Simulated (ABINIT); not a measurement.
# Beyond one shot: CdS (Hawleyite)

Aim: iterate the self-energy on CdS (Hawleyite) and follow the gap from cycle to cycle.

Main program and level: ABINIT 10.8.3; PBE and many-body steps on it, plane waves.

**The experiments to reproduce.**

- Gap 2.42 eV: optical gap from inflexion point of photoacoustic spectrum, as-grown film; photoacoustic spectroscopy; film (as-grown chemical bath deposited film, about 0.25 um thick, deposited at 80 C) (“Study of the band--gap shift in CdS films: Influence of thermal annealing in different atmospheres”, 1995, arxiv:cond-mat/9501125).

Most raw output is cut from this account.

### Step 1. The starting structure

Symmetry: F-43m, No. 216, cubic system. The conventional cell has a = 5.833 Å, b = 5.833 Å, c = 5.833 Å, α = 90.00°, β = 90.00°, γ = 90.00°. Nearest to Cd lie 4 S at 2.53 Å. Nearest to S lie 4 Cd at 2.53 Å. Farther neighbours and most contacts between anions are not listed.

As a file:

```cif
data_structure
_symmetry_space_group_name_H-M 'F-43m'
_symmetry_Int_Tables_number 216
_cell_length_a 5.8330
_cell_length_b 5.8330
_cell_length_c 5.8330
_cell_angle_alpha 90.000
_cell_angle_beta 90.000
_cell_angle_gamma 90.000
_cell_volume 198.46
loop_
_atom_site_label
_atom_site_type_symbol
_atom_site_symmetry_multiplicity
_atom_site_Wyckoff_symbol
_atom_site_fract_x
_atom_site_fract_y
_atom_site_fract_z
_atom_site_occupancy
Cd1 Cd 4 a 0.00000 0.00000 0.00000 1
S1 S 4 d 0.25000 0.25000 0.75000 1
```

The cell and positions come from the Crystallography Open Database and are kept as given unless a step says otherwise.

### Step 2. Empty states on the mesh, 4×4×4 mesh, 150 bands

This step: ABINIT 10.8.3; DFT, PBE, plane waves, norm-conserving pseudopotentials.

The sums over transitions need many empty states on a uniform mesh; this step solves for them.

Contents of run.abi:

```
acell 3*1.0 Angstrom
rprim 
  -0.000000000000 2.916500000000 2.916500000000
  2.916500000000 -0.000000000000 2.916500000000
  2.916500000000 2.916500000000 -0.000000000000
ntypat 2
znucl 48 16
natom 2
typat 1 2
xred 
  0.000000000000 0.000000000000 0.000000000000
  0.250000000000 0.250000000000 0.250000000000
pp_dirpath "pseudos"
pseudos "Cd.upf, S.upf"
ecut 47
ngkpt 4 4 4
nshiftk 1
shiftk 0 0 0
kptopt 1
chksymbreak 0
irdden 1
istwfk *1
nband 150
prtvol 0
optdriver 6
gwr_task "HDIAGO"
paral_kgb 0
occopt 1
indata_prefix "in"
outdata_prefix "out"
tmpdata_prefix "tmp"
```

Command:

```
> OMP_NUM_THREADS=1 mpirun -n 8 abinit run.abi > log
```

Elapsed: 35 s, on 8 MPI ranks of AMD EPYC 9R45, shared host; peak memory 12 GiB; 4.6 min of CPU time.

This step gave:

```
gap                                                           : 1.145 eV
k of the valence top                                          : 0, 0, 0
k of the conduction bottom                                    : 0, 0, 0
least direct gap                                              : 1.145 eV
k points computed                                             : 8
lowest point of the top converged band, above the valence top : 98.3047 eV
```

On this mesh the gap is 1.145 eV.

The density comes from a self-consistent run that is not shown.

### Step 3. Screening, 4×4×4 mesh, 142 bands, screening to 163.3 eV

The RPA dielectric matrix is built and inverted for each q.

This step: RPA screening on PBE, plane waves, norm-conserving pseudopotentials.

run.abi, as its differences from that of step 2:

```diff
@@ -20,10 +20,11 @@
 chksymbreak 0
-irdden 1
 istwfk *1
-nband 150
-prtvol 0
-optdriver 6
-gwr_task "HDIAGO"
-paral_kgb 0
 occopt 1
+irdwfk 1
+optdriver 3
+nband 142
+ecuteps 6
+inclvkb 2
+awtr 1
+symchi 1
 indata_prefix "in"
```

Run time: 14 s. Hardware: 8 MPI ranks; peak memory 2.4 GiB; 1.8 min of CPU time.

This step gave:

```yaml
eps_infinity_with_local_fields_on_this_mesh_along_the_program_s_q_direction: 11.07
the_same_without_local_fields: 11.78
plasma_frequency: 26.88 eV
plane_waves_in_the_screening_matrix: 259
```

Local fields lower ε∞ by 6 %. On a Γ-centred mesh this coarse the value itself is usually too large, while a short band sum pulls it down.

### Step 4. G0W0

The self-energy is evaluated for the states that the input lists, and the levels follow from it, in one-shot runs by the linearised quasiparticle equation.

This step: G0W0 on PBE, plane waves, norm-conserving pseudopotentials.

run.abi, as its differences from that of step 3:

```diff
@@ -23,8 +23,15 @@
 irdwfk 1
-optdriver 3
+optdriver 4
 nband 142
+gwcalctyp 0
+ecutsigx 47
+symsigma 1
+nkptgw 1
+kptgw 
+  0.0000000000 0.0000000000 0.0000000000
+bdgw 
+  11 17
 ecuteps 6
-inclvkb 2
-awtr 1
-symchi 1
+irdscr 1
+ppmodel 1
 indata_prefix "in"
```

Wall time 4.1 s (8 MPI ranks); peak memory 1.7 GiB; 31 s of CPU time.

Numbers from this step:

```yaml
g0w0_gap_on_the_points_computed: 2.097 eV
starting_gap_on_the_mesh: 1.145 eV
k_of_the_valence_top: 0, 0, 0
k_of_the_conduction_bottom: 0, 0, 0
z_at_the_valence_top: 0.781
z_at_the_conduction_bottom: 0.813
least_direct_g0w0_gap_on_the_computed_points: 2.097 eV
```

The gap on the mesh goes from 1.14 eV to 2.10 eV, a correction of +0.95 eV.

### Step 5. evGW0, cycle 1

This step: evGW0 on PBE, plane waves, norm-conserving pseudopotentials.

run.abi, as its differences from that of step 4:

```diff
@@ -25,10 +25,24 @@
 nband 142
-gwcalctyp 0
+gwcalctyp 10
 ecutsigx 47
 symsigma 1
-nkptgw 1
+nkptgw 8
 kptgw 
   0.0000000000 0.0000000000 0.0000000000
+  0.2500000000 0.0000000000 0.0000000000
+  0.5000000000 0.0000000000 0.0000000000
+  0.2500000000 0.2500000000 0.0000000000
+  0.5000000000 0.2500000000 0.0000000000
+  -0.2500000000 0.2500000000 0.0000000000
+  0.5000000000 0.5000000000 0.0000000000
+  -0.2500000000 0.5000000000 0.2500000000
 bdgw 
-  11 17
+  6 23
+  6 23
+  6 23
+  6 23
+  6 23
+  6 23
+  6 23
+  6 23
 ecuteps 6
```

It took 1.7 min on 8 MPI ranks; peak memory 4 GiB.

Numbers from this step:

```
quasiparticle gap on the mesh                         : 2.357 eV
gap of the density functional on the mesh             : 1.145 eV
k of the valence top                                  : 0, 0, 0
k of the conduction bottom                            : 0, 0, 0
Z at the valence top                                  : 0.781
Z at the conduction bottom                            : 0.813
least direct quasiparticle gap on the computed points : 2.357 eV
```

Against G0W0 in ABINIT (4×4×4 mesh, 142 bands, screening to 163.3 eV, Godby-Needs plasmon pole), the gap moves by +0.260 eV. This first cycle still uses the starting levels; it takes the full correction, at all points of the mesh, and its linearised value is 2.097 eV.

### Step 6. evGW0, cycle 2

The corrected levels of the last cycle go back in.

run.abi, as its differences from that of step 5:

```diff
@@ -50,2 +50,3 @@
 ppmodel 1
+irdqps 1
 indata_prefix "in"
```

Run time: 1.7 min. Hardware: 8 MPI ranks; peak memory 4 GiB.

Numbers from this step:

* quasiparticle gap on the mesh: 2.243 eV
* gap of the density functional on the mesh: 1.145 eV
* k of the valence top: 0, 0, 0
* k of the conduction bottom: 0, 0, 0
* least direct quasiparticle gap on the computed points: 2.243 eV

Against the cycle before, the gap moves by −0.114 eV.

### Step 7. evGW0, cycle 3

run.abi is that of step 6.

The job ended after 1.7 min (8 MPI ranks; peak memory 4 GiB; 14 min of CPU time).

This step gave:

```
quasiparticle gap on the mesh                         : 2.254 eV
gap of the density functional on the mesh             : 1.145 eV
k of the valence top                                  : 0, 0, 0
k of the conduction bottom                            : 0, 0, 0
least direct quasiparticle gap on the computed points : 2.254 eV
```

Against the cycle before, the gap moves by +0.011 eV.

### Step 8. evGW0, cycle 4

run.abi is that of step 7.

Wall time 1.7 min (8 MPI ranks); peak memory 4 GiB; 14 min of CPU time.

This step gave:

```
quasiparticle gap on the mesh                         : 2.253 eV
gap of the density functional on the mesh             : 1.145 eV
k of the valence top                                  : 0, 0, 0
k of the conduction bottom                            : 0, 0, 0
least direct quasiparticle gap on the computed points : 2.253 eV
```

Against the cycle before, the gap moves by −0.001 eV.

### Step 9. Screening, 4×4×4 mesh, 142 bands, screening to 163.3 eV

This step: RPA screening on PBE, plane waves, norm-conserving pseudopotentials.

Contents of run.abi:

```
acell 3*1.0 Angstrom
rprim 
  -0.000000000000 2.916500000000 2.916500000000
  2.916500000000 -0.000000000000 2.916500000000
  2.916500000000 2.916500000000 -0.000000000000
ntypat 2
znucl 48 16
natom 2
typat 1 2
xred 
  0.000000000000 0.000000000000 0.000000000000
  0.250000000000 0.250000000000 0.250000000000
pp_dirpath "pseudos"
pseudos "Cd.upf, S.upf"
ecut 47
ngkpt 4 4 4
nshiftk 1
shiftk 0 0 0
kptopt 1
chksymbreak 0
istwfk *1
occopt 1
irdwfk 1
optdriver 3
nband 142
ecuteps 6
inclvkb 2
awtr 1
symchi 1
gwcalctyp 10
mbpt_sciss 1.262 eV
nqptdm 1
qptdm 
  0 0 0
indata_prefix "in"
outdata_prefix "out"
tmpdata_prefix "tmp"
```

The job ended after 3.6 s (8 MPI ranks; peak memory 2 GiB).

This step gave:

* ε∞ with local fields, on this mesh, along the program's q direction: 7.479
* the same without local fields: 8.012
* plasma frequency: 26.88 eV
* plane waves in the screening matrix: 259

This screening uses the functional's bands under a rigid shift, the mean opening of the cycle before.

### Step 10. Screening, 4×4×4 mesh, 142 bands, screening to 163.3 eV

This step: RPA screening on PBE from quasiparticle energies, plane waves, norm-conserving pseudopotentials.

run.abi, as its differences from that of step 9:

```diff
@@ -29,7 +29,13 @@
 symchi 1
+irdqps 1
 gwcalctyp 10
-mbpt_sciss 1.262 eV
-nqptdm 1
+nqptdm 7
 qptdm 
-  0 0 0
+  0.2500000000 0.0000000000 0.0000000000
+  0.5000000000 0.0000000000 0.0000000000
+  0.2500000000 0.2500000000 0.0000000000
+  0.5000000000 0.2500000000 0.0000000000
+  -0.2500000000 0.2500000000 0.0000000000
+  0.5000000000 0.5000000000 0.0000000000
+  -0.2500000000 0.5000000000 0.2500000000
 indata_prefix "in"
```

Contents of mrgscr.stdin:

```
2
merged
q0_SCR
out_SCR
1
```

Command:

```
> OMP_NUM_THREADS=1 mpirun -n 8 abinit run.abi > log; mrgscr < mrgscr.stdin
```

Wall time 12 s (8 MPI ranks); peak memory 2.2 GiB.

Numbers from this step:

- plasma frequency: 26.88 eV
- plane waves in the screening matrix: 259

This screening reads the quasiparticle levels of the cycle before.

### Step 11. evGW, cycle 1

This step: evGW on PBE, plane waves, norm-conserving pseudopotentials.

run.abi, as its differences from that of step 10:

```diff
@@ -23,12 +23,10 @@
 irdwfk 1
-optdriver 3
+optdriver 4
 nband 142
-ecuteps 6
-inclvkb 2
-awtr 1
-symchi 1
-irdqps 1
 gwcalctyp 10
-nqptdm 7
-qptdm 
+ecutsigx 47
+symsigma 1
+nkptgw 8
+kptgw 
+  0.0000000000 0.0000000000 0.0000000000
   0.2500000000 0.0000000000 0.0000000000
@@ -40,2 +38,15 @@
   -0.2500000000 0.5000000000 0.2500000000
+bdgw 
+  6 23
+  6 23
+  6 23
+  6 23
+  6 23
+  6 23
+  6 23
+  6 23
+ecuteps 6
+irdscr 1
+ppmodel 1
+irdqps 1
 indata_prefix "in"
```

Command:

```
> OMP_NUM_THREADS=1 mpirun -n 8 abinit run.abi > log
```

The job ended after 1.7 min (8 MPI ranks; peak memory 4 GiB; 14 min of CPU time).

Numbers from this step:

| Quantity | Value |
| --- | --- |
| quasiparticle gap on the mesh | 2.512 eV |
| gap of the density functional on the mesh | 1.145 eV |
| k of the valence top | 0, 0, 0 |
| k of the conduction bottom | 0, 0, 0 |
| least direct quasiparticle gap on the computed points | 2.512 eV |

Against G0W0 in ABINIT (4×4×4 mesh, 142 bands, screening to 163.3 eV, Godby-Needs plasmon pole), the gap moves by +0.415 eV.

### Step 12. Screening, 4×4×4 mesh, 142 bands, screening to 163.3 eV

This step: RPA screening on PBE, plane waves, norm-conserving pseudopotentials.

Contents of run.abi:

```
acell 3*1.0 Angstrom
rprim 
  -0.000000000000 2.916500000000 2.916500000000
  2.916500000000 -0.000000000000 2.916500000000
  2.916500000000 2.916500000000 -0.000000000000
ntypat 2
znucl 48 16
natom 2
typat 1 2
xred 
  0.000000000000 0.000000000000 0.000000000000
  0.250000000000 0.250000000000 0.250000000000
pp_dirpath "pseudos"
pseudos "Cd.upf, S.upf"
ecut 47
ngkpt 4 4 4
nshiftk 1
shiftk 0 0 0
kptopt 1
chksymbreak 0
istwfk *1
occopt 1
irdwfk 1
optdriver 3
nband 142
ecuteps 6
inclvkb 2
awtr 1
symchi 1
gwcalctyp 10
mbpt_sciss 1.558 eV
nqptdm 1
qptdm 
  0 0 0
indata_prefix "in"
outdata_prefix "out"
tmpdata_prefix "tmp"
```

The job ended after 3.7 s (8 MPI ranks; peak memory 2 GiB; 28 s of CPU time).

Numbers from this step:

```
ε∞ with local fields, on this mesh, along the program's q direction : 7.049
the same without local fields                                       : 7.556
plasma frequency                                                    : 26.88 eV
plane waves in the screening matrix                                 : 259
```

This screening uses the functional's bands under a rigid shift, the mean opening of the cycle before.

### Step 13. Screening, 4×4×4 mesh, 142 bands, screening to 163.3 eV

This step: RPA screening on PBE from quasiparticle energies, plane waves, norm-conserving pseudopotentials.

run.abi, as its differences from that of step 12:

```diff
@@ -29,7 +29,13 @@
 symchi 1
+irdqps 1
 gwcalctyp 10
-mbpt_sciss 1.558 eV
-nqptdm 1
+nqptdm 7
 qptdm 
-  0 0 0
+  0.2500000000 0.0000000000 0.0000000000
+  0.5000000000 0.0000000000 0.0000000000
+  0.2500000000 0.2500000000 0.0000000000
+  0.5000000000 0.2500000000 0.0000000000
+  -0.2500000000 0.2500000000 0.0000000000
+  0.5000000000 0.5000000000 0.0000000000
+  -0.2500000000 0.5000000000 0.2500000000
 indata_prefix "in"
```

mrgscr.stdin is that of step 10.

Command:

```
> OMP_NUM_THREADS=1 mpirun -n 8 abinit run.abi > log; mrgscr < mrgscr.stdin
```

The job ended after 12 s (8 MPI ranks; peak memory 2.2 GiB).

This step gave:

- plasma frequency: 26.88 eV
- plane waves in the screening matrix: 259

This screening reads the quasiparticle levels of the cycle before.

(Continued in part 2 of 2.)

[Paths, hosts, dates, memory and timing lines, banners, echoed tables and standing remarks are left out of the program output.]

[Logs are printed without paths, hosts, clocks, repeated set-up lines and the standing remarks that a program may print on its own settings, such as how far it seeks lower states.]

[Runs of the session that timed out or met a known fault of the program may be left out.]

[Hosts, paths, dates, database ids (printed as entryN), source tags and the programs' standing remarks are cut or masked in the printed files.]

[G0W0 gaps are taken among the corrected bands and points alone; a level outside them can change the order at an edge.]

[Where the unnamed code stands beside ABINIT at settings called matched, ABINIT's density can come from a denser mesh and the files from another edition; pairs whose starting gaps differed by over 0.03 eV were left out, so agreement reads better than it is.]
